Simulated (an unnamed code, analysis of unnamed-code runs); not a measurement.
## K2TiF6 (P-3m1):V_K (0), patterns of moments

The cell holds 53 atoms: 11 K, 6 Ti and 36 F. Its edges and angles: a = 9.874 Å, b = 9.874 Å, c = 9.207 Å, α = 90.0°, β = 90.0°, γ = 120.0°. It derives from K2TiF6 (space group P-3m1). Nearest the centre at fractional (0.667, 0.667, 0.650): F41 at 2.86 Å, F44 at 2.86 Å, F37 at 2.86 Å, F51 at 2.96 Å, F46 at 2.96 Å, F50 at 2.96 Å, F49 at 2.96 Å, F47 at 2.96 Å.

- method: plane-wave PAW DFT, r2SCAN; single point of a defect supercell from a chosen pattern of moments, total moment held (and 1 further level or step)
- program: the unnamed code and analysis of the unnamed code runs 0.2.0
- settings of one run: cutoff 500 eV, 1×1×1 k-mesh, smearing width 0.01 eV, host energy dense -1162.48 eV/atom, host miss at planned k 0.00066647 eV/atom, planned k 1x1x1 Gamma-centred, pattern (0, 0, 0, 1), neighbours (40, 43, 36, 50), cell from the host's, relaxed in a run of its own
- cost: 6 runs, 18 min in all on 4 threads of Arm Neoverse V1, shared host (the runs of this entry)
- notes: The run is spin-polarised, with a total moment of 1.00 μB a cell (absolute 1.21). One k-point samples the zone, so gaps and level spacings can miss the band edges. The program’s warnings: locked moment state unchecked and stability check not made. What this leaves open: sampling at the zone centre alone can move energies of charged and open-shell states by tenths of an eV or more in cells of this size; r2SCAN makes the gap too small and tends to spread out bound carriers.
- lowest total moment (r2SCAN): 1 μB
- next total moment (r2SCAN): 3 μB, 5.518 eV higher

Under r2SCAN the 6 starts end in 2 distinct energies; a total of 1 μB lies lowest, 5.518 eV under 3 μB. In the lowest state the spheres of these neighbours hold 0.09 of the 1 μB, so most of the spin lies outside them or farther off.

[Hosts, paths, dates, database ids (printed as entryN), source tags and the programs' standing remarks are cut or masked in the printed files.]
